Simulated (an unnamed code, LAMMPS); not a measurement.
# Settings and their price: Li+ BF4- in dimethyl sulfoxide at 330 K (96 atoms)

Density of this cell: 1.15 g/cm³. The cell holds 96 atoms: 18 C, 9 S, 9 O, 54 H, 1 B, 4 F and 1 Li. Its edges and angles: a = 10.470 Å, b = 10.470 Å, c = 10.470 Å, α = 90.0°, β = 90.0°, γ = 90.0°. 9 dimethyl sulfoxide, 1 Li+, 1 BF4- placed at random, at 1.15 g/cm³; overlaps pushed apart, then 10 ps at 550 K with stiff harmonic cages for PF6 and BF4 with UFF radii; Joung-Cheatham ions (J. Phys. Chem. B 112, 9020 (2008)); MMFF94 bonds, angles, torsions, charges and radii (Halgren, J. Comput. Chem. 17, 490 (1996)) in harmonic and 12-6 forms; charges of ions scaled by 0.8. Snapshot after 30 ps at 330 K and fixed volume.

Geometry: as built.

Reference run: Kohn-Sham DFT, PBE+D4, PAW (set soft_2), plane waves (unnamed code), cutoff 420 eV, Γ point, fixed occupations.

* r.m.s. force component: 0.7219 eV/Å
* pressure: 0.01484 GPa
* gap (highest filled to lowest empty level): 4.022 eV
* SCF cycles: 10
* time: 11 s on 4 threads of Arm Neoverse V2, shared host

Variants, in no order:
A. norm-conserving potentials (1320 eV)
B. functional revPBE+D4
C. dispersion D3(BJ)+ATM
D. cutoff 350 eV

Q: Order the variants from the smallest to the largest r.m.s. change of the forces.

C, A, D, B.

| variant | Δ force, r.m.s. (meV/Å) | share of r.m.s. force (%) |
| --- | --- | --- |
| C. dispersion D3(BJ)+ATM | 2.51 | 0.348 |
| A. norm-conserving potentials (1320 eV) | 8.11 | 1.12 |
| D. cutoff 350 eV | 18.7 | 2.60 |
| B. functional revPBE+D4 | 48.7 | 6.74 |

[Hosts, paths, dates, database ids (printed as entryN), source tags and the programs' standing remarks are cut or masked in the printed files.]

[The MMFF94 radii named for the starting cell were scaled by 0.96; in molecules described by MMFF94, hydrogen bound to N, O or S took a small fixed 12-6 site in their place.]
